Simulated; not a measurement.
# A single-molecule junction: 4,4'-biphenylene with thiolate ends, between Au (111) faces with adatoms

Aim: how well does this molecule conduct, and through which levels?

The experiment to be reproduced. For 4,4'-dibenzenedithiol between gold the thermopower was measured as +12.9 μV/K at room temperature (Reddy et al., Science (2007), as cited in arXiv:1509.02817).

Program: an electronic-structure code. Level of theory: DFT PBE, plane waves, PAW; relaxation of a junction, electrodes held but for their tips, in the first sound run; inputs show where later runs differ. Results are calculated unless marked as measured.

## Step 1: The starting structure

The cell holds 69 atoms: 47 Au, 2 S, 12 C and 8 H. Its edges and angles: a = 8.825 Å, b = 8.825 Å, c = 26.228 Å, α = 90.0°, β = 90.0°, γ = 60.0°. Electrodes: Au (111) 3x3 face with an adatom; the apex atoms were set 12.153 Å apart; the free molecule is Sc1ccc(-c2ccc(S)cc2)cc1. Regions: lower lead, 28 atoms (28 Au); bridge, 22 atoms (2 S, 12 C and 8 H); upper lead, 19 atoms (19 Au). The structure is stacked along c, and the current runs across the ab planes.

## Step 2: Relaxing the junction

The bridge and the electrodes' tips relax, while 45 atoms stay at the lead's spacing, so that the ends still repeat as a lead.

input.yaml reads:

```yaml
crystal:
  lattice:
    - [8.8246926292, 0.0, 0.0]
    - [4.4123463146, 7.6424079975, 0.0]
    - [0.0, 0.0, 26.2279049827]
  atoms:
    - { symbol: Au, position: [0.833333333, 0.833333333, 0.0] }
    - { symbol: Au, position: [0.833333333, 0.166666667, 0.0] }
    - { symbol: Au, position: [0.833333333, 0.5, 0.0] }
    - { symbol: Au, position: [0.166666667, 0.833333333, 0.0] }
    - { symbol: Au, position: [0.166666667, 0.166666667, 0.0] }
    - { symbol: Au, position: [0.166666667, 0.5, 0.0] }
    - { symbol: Au, position: [0.5, 0.833333333, 0.0] }
    - { symbol: Au, position: [0.5, 0.166666667, 0.0] }
    - { symbol: Au, position: [0.5, 0.5, 0.0] }
    - { symbol: Au, position: [0.944444444, 0.944444444, 0.09157335] }
    - { symbol: Au, position: [0.944444444, 0.277777778, 0.09157335] }
    - { symbol: Au, position: [0.944444444, 0.611111111, 0.09157335] }
    - { symbol: Au, position: [0.277777778, 0.944444444, 0.09157335] }
    - { symbol: Au, position: [0.277777778, 0.277777778, 0.09157335] }
    - { symbol: Au, position: [0.277777778, 0.611111111, 0.09157335] }
    - { symbol: Au, position: [0.611111111, 0.944444444, 0.09157335] }
    - { symbol: Au, position: [0.611111111, 0.277777778, 0.09157335] }
    - { symbol: Au, position: [0.611111111, 0.611111111, 0.09157335] }
    - { symbol: Au, position: [0.055555556, 0.055555556, 0.1831467] }
    - { symbol: Au, position: [0.055555556, 0.388888889, 0.1831467] }
    - { symbol: Au, position: [0.055555556, 0.722222222, 0.1831467] }
    - { symbol: Au, position: [0.388888889, 0.055555556, 0.1831467] }
    - { symbol: Au, position: [0.388888889, 0.388888889, 0.1831467] }
    - { symbol: Au, position: [0.388888889, 0.722222222, 0.1831467] }
    - { symbol: Au, position: [0.722222222, 0.055555556, 0.1831467] }
    - { symbol: Au, position: [0.722222222, 0.388888889, 0.1831467] }
    - { symbol: Au, position: [0.722222222, 0.722222222, 0.1831467] }
    - { symbol: Au, position: [0.5, 0.5, 0.268309915] }
    - { symbol: S, position: [0.249913998, 0.545663393, 0.31119316] }
    - { symbol: C, position: [0.327146946, 0.545217037, 0.373849179] }
    - { symbol: C, position: [0.279191848, 0.474379178, 0.414056229] }
    - { symbol: C, position: [0.338359666, 0.474317622, 0.46356318] }
    - { symbol: C, position: [0.446263585, 0.545369834, 0.473958797] }
    - { symbol: C, position: [0.492698998, 0.616868185, 0.433118702] }
    - { symbol: C, position: [0.433570768, 0.617200271, 0.383577041] }
    - { symbol: C, position: [0.50836418, 0.545368914, 0.526040871] }
    - { symbol: C, position: [0.687320383, 0.474317915, 0.536436116] }
    - { symbol: C, position: [0.746427652, 0.474378595, 0.585942986] }
    - { symbol: C, position: [0.627635824, 0.545213873, 0.626150356] }
    - { symbol: C, position: [0.449228693, 0.617195332, 0.616422897] }
    - { symbol: C, position: [0.390431404, 0.616864414, 0.566881299] }
    - { symbol: S, position: [0.704424042, 0.54565957, 0.688806207] }
    - { symbol: H, position: [0.195822683, 0.418204982, 0.407330562] }
    - { symbol: H, position: [0.300316491, 0.416618381, 0.494105815] }
    - { symbol: H, position: [0.574349986, 0.675177007, 0.439751232] }
    - { symbol: H, position: [0.471003345, 0.675190249, 0.353036816] }
    - { symbol: H, position: [0.783062127, 0.41662051, 0.50589325] }
    - { symbol: H, position: [0.885970965, 0.418205699, 0.592668342] }
    - { symbol: H, position: [0.353806895, 0.675183217, 0.646963367] }
    - { symbol: H, position: [0.25047149, 0.675171923, 0.560249082] }
    - { symbol: Au, position: [0.5, 0.5, 0.731690085] }
    - { symbol: Au, position: [0.277777778, 0.277777778, 0.8168533] }
    - { symbol: Au, position: [0.277777778, 0.611111111, 0.8168533] }
    - { symbol: Au, position: [0.277777778, 0.944444444, 0.8168533] }
    - { symbol: Au, position: [0.611111111, 0.277777778, 0.8168533] }
    - { symbol: Au, position: [0.611111111, 0.611111111, 0.8168533] }
    - { symbol: Au, position: [0.611111111, 0.944444444, 0.8168533] }
    - { symbol: Au, position: [0.944444444, 0.277777778, 0.8168533] }
    - { symbol: Au, position: [0.944444444, 0.611111111, 0.8168533] }
    - { symbol: Au, position: [0.944444444, 0.944444444, 0.8168533] }
    - { symbol: Au, position: [0.388888889, 0.388888889, 0.90842665] }
    - { symbol: Au, position: [0.388888889, 0.722222222, 0.90842665] }
    - { symbol: Au, position: [0.388888889, 0.055555556, 0.90842665] }
    - { symbol: Au, position: [0.722222222, 0.388888889, 0.90842665] }
    - { symbol: Au, position: [0.722222222, 0.722222222, 0.90842665] }
    - { symbol: Au, position: [0.722222222, 0.055555556, 0.90842665] }
    - { symbol: Au, position: [0.055555556, 0.388888889, 0.90842665] }
    - { symbol: Au, position: [0.055555556, 0.722222222, 0.90842665] }
    - { symbol: Au, position: [0.055555556, 0.055555556, 0.90842665] }
kpoints:
  mp_grid: { grid: [2, 2, 1] }
scf:
  occupations: { method: fermi_dirac, width: 0.1 }
hamiltonian:
  xc: pbe
relax:
  constraints:
    - { sites: [0, 1, 2, 3, 4, 5, 6, 7, 8, 9, 10, 11, 12, 13, 14, 15, 16, 17, 18, 19, 20, 21, 22, 23, 24, 25, 26, 51, 52, 53, 54, 55, 56, 57, 58, 59, 60, 61, 62, 63, 64, 65, 66, 67, 68] }
  f_tol: 0.05
  max_steps: 35
```

On the command line:

```sh
$ dft run input.yaml --threads 16 --pin off --max-ram 32768MiB --backend cpu --events-out ev --progress --plain --runs-dir out
```

Numbers of over 12 decimals in the logs are rounded to 6 here.

The log of the run:

```text
Engine: dft, x86_64-unknown-linux-gnu
Pseudopotentials: kind: paw
Pseudopotential: Au, paw, valence charge 19, recommended cutoff 420 eV (normal), Au.paw
Pseudopotential: S, paw, valence charge 6, recommended cutoff 420 eV (normal), S.paw
Pseudopotential: C, paw, valence charge 4, recommended cutoff 420 eV (normal), C.paw
Pseudopotential: H, paw, valence charge 1, recommended cutoff 420 eV (normal), H.paw
Functional definition: PBE
  parameter kappa = 0.804
  parameter beta = 0.066725
  exchange = pbe_x(kappa = kappa, mu = beta*pi^2/3)
  correlation = pbe_c(beta = beta)
Crystal: 69 atoms, lattice volume = 1768.860 Å³
Basis set: ecut = 420 eV, 34593 PW (Γ), exchange–correlation on 120×120×360 points (8 copies of the dense FFT grid, shifted against one another)
Bands: 577, of which v1, the nominal top of the filled ones, is band 481 counted from 1 (480 counted from 0)
Symmetry: 1 space group operations
Space group: P1 (ITA 1), of the structure as read, at distance tolerance 1.2e-4 Å
k-points: 4
Non-local potential: Au, projectors of the file, l = 0: 3, l = 1: 2, l = 2: 2, l = 3: 1
Non-local potential: S, projectors of the file, l = 0: 2, l = 1: 2, l = 2: 2
Non-local potential: C, projectors of the file, l = 0: 2, l = 1: 2, l = 2: 1
Non-local potential: H, projectors of the file, l = 0: 2, l = 1: 1
PAW form: soft (Blöchl's): semilocal exchange-correlation on the pseudo side does not see the compensation charge
PAW one-centre angular grid: Au, 590 points (default); XC on 64 Gauss nodes
PAW one-centre angular grid: S, 110 points (default); XC on 64 Gauss nodes
PAW one-centre angular grid: C, 110 points (default); XC on 64 Gauss nodes
PAW one-centre angular grid: H, 110 points (default); XC on 64 Gauss nodes
Initial density: superposition of atomic densities (neutral atoms: chi_scale 0, normalization atom), corrected by the library's trained network
Initial wavefunctions: pseudopotential atomic-orbital guess
Functional: x = pbe(κ = 0.804, μ = 0.219515), c = pbe(β = 0.066725)
SCF iter   1: F=—  HF=-622951.905627 eV  |F-HF|=—  |Δ(HF+E_count)|=         —  Δρ=4.39e-3  dr2=6.43e0  ethr=1.77e-3  ⟨swp⟩=6.0  Hψ=8566  notcnv=0  defer=134
preconditioner: auto → LDOS  [metal: Δε(μ)=0.020 eV  Ē_g=8.880 eV  σ=0.100 eV  W_gap=0.05  n_scr=434 (ndim 8)  ℏωp=21.4 eV  f_vac=0.388  D(μ)=34.40/eV (n_scr^D=212)  β→1.0]
SCF iter   2: F=—  HF=-622951.668952 eV  |F-HF|=—  |Δ(HF+E_count)|=   2.37e-1  Δρ=3.68e-3  dr2=1.12e0  ethr=6.69e-4  ⟨swp⟩=2.0  Hψ=2745  notcnv=0  defer=259
SCF iter   3: F=—  HF=-622951.575230 eV  |F-HF|=—  |Δ(HF+E_count)|=   9.37e-2  Δρ=1.05e-3  dr2=2.40e-1  ethr=1.16e-4  ⟨swp⟩=2.0  Hψ=3886  notcnv=0  defer=246
SCF iter   4: F=—  HF=-622951.564293 eV  |F-HF|=—  |Δ(HF+E_count)|=   1.09e-2  Δρ=3.74e-4  dr2=1.80e-2  ethr=2.50e-5  ⟨swp⟩=2.0  Hψ=3150  notcnv=0  defer=246
SCF iter   5: F=—  HF=-622951.565051 eV  |F-HF|=—  |Δ(HF+E_count)|=   7.59e-4  Δρ=2.00e-4  dr2=4.35e-3  ethr=1.87e-6  ⟨swp⟩=2.0  Hψ=2702  notcnv=0  defer=248
SCF iter   6: F=—  HF=-622951.564668 eV  |F-HF|=—  |Δ(HF+E_count)|=   3.84e-4  Δρ=1.06e-4  dr2=4.40e-4  ethr=4.53e-7  ⟨swp⟩=2.0  Hψ=3206  notcnv=0  defer=248
SCF iter   7: F=—  HF=-622951.564583 eV  |F-HF|=—  |Δ(HF+E_count)|=   8.53e-5  Δρ=2.70e-5  dr2=1.05e-4  ethr=4.58e-8  ⟨swp⟩=2.0  Hψ=3271  notcnv=0  defer=248
SCF iter   8: F=-622951.564571 eV  HF=-622951.564576 eV  |F-HF|=5.54e-6  |Δ(HF+E_count)|=   6.51e-6  Δρ=1.11e-5  dr2=6.76e-6  ethr=6.50e-9  ⟨swp⟩=2.0  Hψ=7199  notcnv=0
SCF 1 converged in 8 iterations: F = -622951.564571 eV  dr2 = 6.76e-6
  greatest PAW one-centre occupation: 1.000 electrons in one spin orbital (limit 2), on the Au atom at site 25 (counted from 0), in its partial waves of l = 0
relax step   1: F+E_penalty+E_count = -622951.56457057 eV  Δ(F+E_penalty+E_count) = +0.000e0 eV  max|allowed force component| = 9.692e-1 eV/Å  Δτ_max = 0.0000 Å  (8 SCF iters, dr2 threshold 6.25e-5 eV, accepted)
Initial density: handed on by an earlier stage of this run
Initial wavefunctions: those handed on with the density
iter 1 solved again at ethr=3.25e-5 eV; its pass at ethr=3.10e-3 eV (dr2=3.13e-1 eV) is discarded
SCF iter   1: F=—  HF=-622951.764441 eV  |F-HF|=—  |Δ(HF+E_count)|=         —  Δρ=4.70e-3  dr2=2.64e-1  ethr=3.25e-5  ⟨swp⟩=2.0  Hψ=8509  notcnv=0  defer=272
preconditioner: auto → LDOS  [metal: Δε(μ)=0.101 eV  Ē_g=9.004 eV  σ=0.100 eV  W_gap=0.24  n_scr=434 (ndim 8)  ℏωp=21.4 eV  f_vac=0.390  D(μ)=31.08/eV (n_scr^D=176)  β→1.0]
SCF iter   2: F=—  HF=-622951.734898 eV  |F-HF|=—  |Δ(HF+E_count)|=   2.95e-2  Δρ=1.95e-3  dr2=1.09e-1  ethr=2.74e-5  ⟨swp⟩=3.0  Hψ=3935  notcnv=0  defer=272
SCF iter   3: F=—  HF=-622951.705057 eV  |F-HF|=—  |Δ(HF+E_count)|=   2.98e-2  Δρ=6.12e-4  dr2=1.06e-2  ethr=1.14e-5  ⟨swp⟩=2.0  Hψ=3798  notcnv=0  defer=272
SCF iter   4: F=—  HF=-622951.704279 eV  |F-HF|=—  |Δ(HF+E_count)|=   7.78e-4  Δρ=1.56e-4  dr2=6.84e-4  ethr=1.10e-6  ⟨swp⟩=2.0  Hψ=3665  notcnv=0  defer=272
SCF iter   5: F=—  HF=-622951.704160 eV  |F-HF|=—  |Δ(HF+E_count)|=   1.19e-4  Δρ=4.42e-5  dr2=8.15e-5  ethr=7.12e-8  ⟨swp⟩=2.0  Hψ=3798  notcnv=0  defer=272
SCF iter   6: F=-622951.704150 eV  HF=-622951.704156 eV  |F-HF|=5.91e-6  |Δ(HF+E_count)|=   4.52e-6  Δρ=1.70e-5  dr2=8.53e-6  ethr=6.11e-9  ⟨swp⟩=4.0  Hψ=7161  notcnv=0
SCF 2 converged in 6 iterations: F = -622951.704150 eV  dr2 = 8.53e-6
relax step   2: F+E_penalty+E_count = -622951.70414972 eV  Δ(F+E_penalty+E_count) = -1.396e-1 eV  max|allowed force component| = 8.631e-1 eV/Å  Δτ_max = 0.1969 Å  (6 SCF iters, dr2 threshold 5.87e-5 eV, accepted)
SCF iter   1: F=—  HF=-622951.834045 eV  |F-HF|=—  |Δ(HF+E_count)|=         —  Δρ=4.12e-3  dr2=1.75e-1  ethr=1.26e-4  ⟨swp⟩=4.0  Hψ=5284  notcnv=0  defer=278
preconditioner: auto → LDOS  [metal: Δε(μ)=0.100 eV  Ē_g=9.012 eV  σ=0.100 eV  W_gap=0.23  n_scr=434 (ndim 8)  ℏωp=21.4 eV  f_vac=0.389  D(μ)=31.67/eV (n_scr^D=188)  β→1.0]
SCF iter   2: F=—  HF=-622951.813920 eV  |F-HF|=—  |Δ(HF+E_count)|=   2.01e-2  Δρ=1.52e-3  dr2=6.53e-2  ethr=1.82e-5  ⟨swp⟩=3.0  Hψ=5118  notcnv=0  defer=278
SCF iter   3: F=—  HF=-622951.790769 eV  |F-HF|=—  |Δ(HF+E_count)|=   2.32e-2  Δρ=3.60e-4  dr2=3.19e-3  ethr=6.79e-6  ⟨swp⟩=3.0  Hψ=4275  notcnv=0  defer=278
SCF iter   4: F=—  HF=-622951.791811 eV  |F-HF|=—  |Δ(HF+E_count)|=   1.04e-3  Δρ=1.21e-4  dr2=4.15e-4  ethr=3.32e-7  ⟨swp⟩=3.0  Hψ=4111  notcnv=0  defer=278
SCF iter   5: F=-622951.791696 eV  HF=-622951.791719 eV  |F-HF|=2.28e-5  |Δ(HF+E_count)|=   9.23e-5  Δρ=2.45e-5  dr2=2.92e-5  ethr=4.84e-9  ⟨swp⟩=3.0  Hψ=8568  notcnv=0
SCF 3 converged in 5 iterations: F = -622951.791696 eV  dr2 = 2.92e-5
[...]
E_paw        = -458617.844209  (= ΣΔE_a)
  E_vpaw       = -17101.335020  (= ΣTr[D̂ρ^β])
  E_aug_tail   = 0.054618  (compensation charges beyond the density's cutoff)
  E_ewald      = 402630.827036
  E_smearing   = -1.045950  (= −TS)
  E_closure    = 0.000000  (closes the sum)
  Σ components = -622951.950746   (vs F -622951.950746, Δ=0.00e0)
--- Forces (eV/Å), atoms counted from 1 ---
  atom   1  Au    -0.02649086     0.00520485    -0.01471378
  atom   2  Au    -0.00652419    -0.00388344    -0.00235931
  atom   3  Au     0.00879798     0.01023710     0.00277928
  atom   4  Au     0.00737258     0.00001034    -0.00234097
  atom   5  Au     0.01893317    -0.01400112     0.01502832
  atom   6  Au    -0.00462968     0.00083258    -0.00431823
  atom   7  Au     0.01194140     0.02027081     0.00342295
  atom   8  Au    -0.00930824    -0.02396379    -0.00113134
  atom   9  Au    -0.00549832     0.00048369    -0.00685887
  atom  10  Au    -0.01075358     0.01360443    -0.23486313
  atom  11  Au    -0.06291589     0.03086748    -0.17801139
  atom  12  Au    -0.01236020     0.00558289    -0.22279878
  atom  13  Au    -0.02119735    -0.07467640    -0.15142914
  atom  14  Au     0.06005973     0.05734351    -0.16051384
  atom  15  Au     0.02063806    -0.01652442    -0.26818005
  atom  16  Au     0.03394822    -0.02156253    -0.20731463
  atom  17  Au     0.01019307     0.00785980    -0.32958101
  atom  18  Au    -0.00031581    -0.01000932    -0.33172667
  atom  19  Au     0.01375679    -0.01316531     0.07209254
  atom  20  Au     0.01873069    -0.00954057     0.08746864
  atom  21  Au    -0.13107323     0.09170040     0.13732952
  atom  22  Au    -0.00722605     0.00722094     0.12126124
  atom  23  Au    -0.48694030    -0.40028232    -0.27468802
  atom  24  Au     0.11281015     0.52973818    -0.11616269
  atom  25  Au    -0.00243211    -0.08218823     0.14588428
  atom  26  Au     0.30173930    -0.14211564     0.37940347
  atom  27  Au     0.05840495     0.03533934     0.15730667
  atom  28  Au    -0.00444750     0.00566110     0.01166651
  atom  29  S     -0.00031408     0.00000822    -0.00085228
  atom  30  C      0.00757394     0.00304794     0.02128596
  atom  31  C      0.00944213     0.00017945    -0.01232544
  atom  32  C     -0.01023525    -0.00189750     0.00685270
  atom  33  C      0.00994460     0.00337919    -0.02869063
  atom  34  C     -0.01030853     0.00089973     0.01753159
  atom  35  C     -0.00568224    -0.00230235    -0.00237133
  atom  36  C      0.01029036    -0.00419568     0.01351422
  atom  37  C     -0.00648683     0.00456595    -0.00648241
  atom  38  C     -0.00182401    -0.00297551     0.02538505
  atom  39  C      0.01334574     0.00778980    -0.04788361
  atom  40  C     -0.00906293    -0.00255773     0.01287015
[...]
atom  58  Au     0.12143036    -0.08113304    -0.07145175
  atom  59  Au    -0.01410908     0.00501166    -0.08871250
  atom  60  Au    -0.01024562     0.01923723    -0.08962878
  atom  61  Au    -0.00103609     0.00574088     0.34445612
  atom  62  Au    -0.01059292     0.00347268     0.32113537
  atom  63  Au    -0.02544066     0.01565816     0.20345750
  atom  64  Au    -0.01667796    -0.00165968     0.28076564
  atom  65  Au    -0.05952509    -0.04198602     0.14910657
  atom  66  Au     0.01651932     0.06935637     0.17331899
  atom  67  Au     0.02133607    -0.00739144     0.23309933
  atom  68  Au     0.06487758    -0.03054692     0.18206506
  atom  69  Au     0.00623589    -0.01186682     0.23871793
  max |Σ_I F_I| component: 2.81e-4 eV/Å
--- Relaxed structure (21 steps of the walk, 21 accepted, 0 SCFs on fresh bases) ---
  F+E_penalty+E_count = -622951.95074646 eV   max|allowed force component| = 4.788e-2 eV/Å
  atoms:
    - { symbol: Au, position: [0.833333, 0.833333, 0.0] }
    - { symbol: Au, position: [0.833333, 0.166667, 0.0] }
    - { symbol: Au, position: [0.833333, 0.5, 0.0] }
    - { symbol: Au, position: [0.166666667, 0.833333, 0.0] }
    - { symbol: Au, position: [0.166666667, 0.166667, 0.0] }
    - { symbol: Au, position: [0.166666667, 0.5, 0.0] }
    - { symbol: Au, position: [0.500000, 0.833333, 0.0] }
    - { symbol: Au, position: [0.5, 0.166667, 0.0] }
    - { symbol: Au, position: [0.5, 0.5, 0.0] }
    - { symbol: Au, position: [0.944444, 0.944444, 0.091573] }
    - { symbol: Au, position: [0.944444, 0.277778, 0.091573] }
    - { symbol: Au, position: [0.944444, 0.611111, 0.091573] }
    - { symbol: Au, position: [0.277778, 0.944444, 0.091573] }
    - { symbol: Au, position: [0.277777778, 0.277778, 0.091573] }
    - { symbol: Au, position: [0.277777778, 0.611111, 0.091573] }
    - { symbol: Au, position: [0.611111111, 0.944444, 0.091573] }
    - { symbol: Au, position: [0.611111111, 0.277778, 0.091573] }
    - { symbol: Au, position: [0.611111111, 0.611111, 0.091573] }
    - { symbol: Au, position: [0.055556, 0.055555556, 0.183147] }
    - { symbol: Au, position: [0.055556, 0.388889, 0.183147] }
    - { symbol: Au, position: [0.055556, 0.722222, 0.183147] }
    - { symbol: Au, position: [0.388888889, 0.055555556, 0.183147] }
    - { symbol: Au, position: [0.388888889, 0.388889, 0.183147] }
    - { symbol: Au, position: [0.388889, 0.722222, 0.183147] }
    - { symbol: Au, position: [0.722222, 0.055555556, 0.183147] }
    - { symbol: Au, position: [0.722222, 0.388889, 0.183147] }
    - { symbol: Au, position: [0.722222, 0.722222, 0.183147] }
    - { symbol: Au, position: [0.498847, 0.499065, 0.264504] }
    - { symbol: S, position: [0.249386, 0.584318, 0.313535] }
    - { symbol: C, position: [0.278166, 0.664517, 0.371027] }
    - { symbol: C, position: [0.174180, 0.671876, 0.412900] }
    - { symbol: C, position: [0.215894, 0.699391, 0.461569] }
    - { symbol: C, position: [0.362111, 0.720527, 0.470576] }
    - { symbol: C, position: [0.450312, 0.735930, 0.427619] }
    - { symbol: C, position: [0.409083, 0.709455, 0.378880] }
    - { symbol: C, position: [0.433828, 0.698748, 0.521837] }
    - { symbol: C, position: [0.616345, 0.623620, 0.528591] }
    - { symbol: C, position: [0.693801, 0.562644, 0.575581] }
    - { symbol: C, position: [0.590999, 0.573952, 0.618278] }
    - { symbol: C, position: [0.407183, 0.665440, 0.612976] }
    - { symbol: C, position: [0.330908, 0.725870, 0.565837] }
    - { symbol: S, position: [0.700710, 0.462229, 0.672846] }
    - { symbol: H, position: [0.068347, 0.643732, 0.407058] }
    - { symbol: H, position: [0.142627, 0.690179, 0.493747] }
    - { symbol: H, position: [0.555420, 0.765435, 0.432872] }
    - { symbol: H, position: [0.481635, 0.716671, 0.346139] }
    - { symbol: H, position: [0.699826, 0.601467, 0.495560] }
    - { symbol: H, position: [0.835708, 0.496861, 0.579460] }
    - { symbol: H, position: [0.325944, 0.683400, 0.646356] }
    - { symbol: H, position: [0.188765, 0.792851, 0.562690] }
    - { symbol: Au, position: [0.497468, 0.506944, 0.735005] }
    - { symbol: Au, position: [0.277777778, 0.277778, 0.8168533] }
    - { symbol: Au, position: [0.277777778, 0.611111, 0.8168533] }
    - { symbol: Au, position: [0.277778, 0.944444, 0.8168533] }
    - { symbol: Au, position: [0.611111111, 0.277778, 0.8168533] }
    - { symbol: Au, position: [0.611111111, 0.611111, 0.8168533] }
    - { symbol: Au, position: [0.611111111, 0.944444, 0.8168533] }
    - { symbol: Au, position: [0.944444, 0.277778, 0.8168533] }
    - { symbol: Au, position: [0.944444, 0.611111, 0.8168533] }
    - { symbol: Au, position: [0.944444, 0.944444, 0.8168533] }
    - { symbol: Au, position: [0.388888889, 0.388889, 0.908427] }
    - { symbol: Au, position: [0.388889, 0.722222, 0.908427] }
    - { symbol: Au, position: [0.388888889, 0.055555556, 0.908427] }
    - { symbol: Au, position: [0.722222, 0.388889, 0.908427] }
    - { symbol: Au, position: [0.722222, 0.722222, 0.908427] }
    - { symbol: Au, position: [0.722222, 0.055555556, 0.908427] }
    - { symbol: Au, position: [0.055556, 0.388889, 0.908427] }
    - { symbol: Au, position: [0.055556, 0.722222, 0.908427] }
    - { symbol: Au, position: [0.055556, 0.055555556, 0.908427] }
[key lines of the parts left out:]
SCF converged after 4 iterations
Free energy (F): -622951.950746 eV
Fermi energy:    7.593213 eV
```

Run time: 5.1 min. Hardware: 16 threads of Intel Xeon 6975P-C (Granite Rapids), shared host; peak memory 14 GiB.

This run has no spin polarisation although its electron count is odd.

(Part 1 of 3 ends here.)

[Logs are printed without paths, hosts, clocks, repeated set-up lines and the standing remarks that a program may print on its own settings, such as how far it seeks lower states.]

[Hosts, paths, dates, database ids (printed as entryN), source tags and the programs' standing remarks are cut or masked in the printed files.]
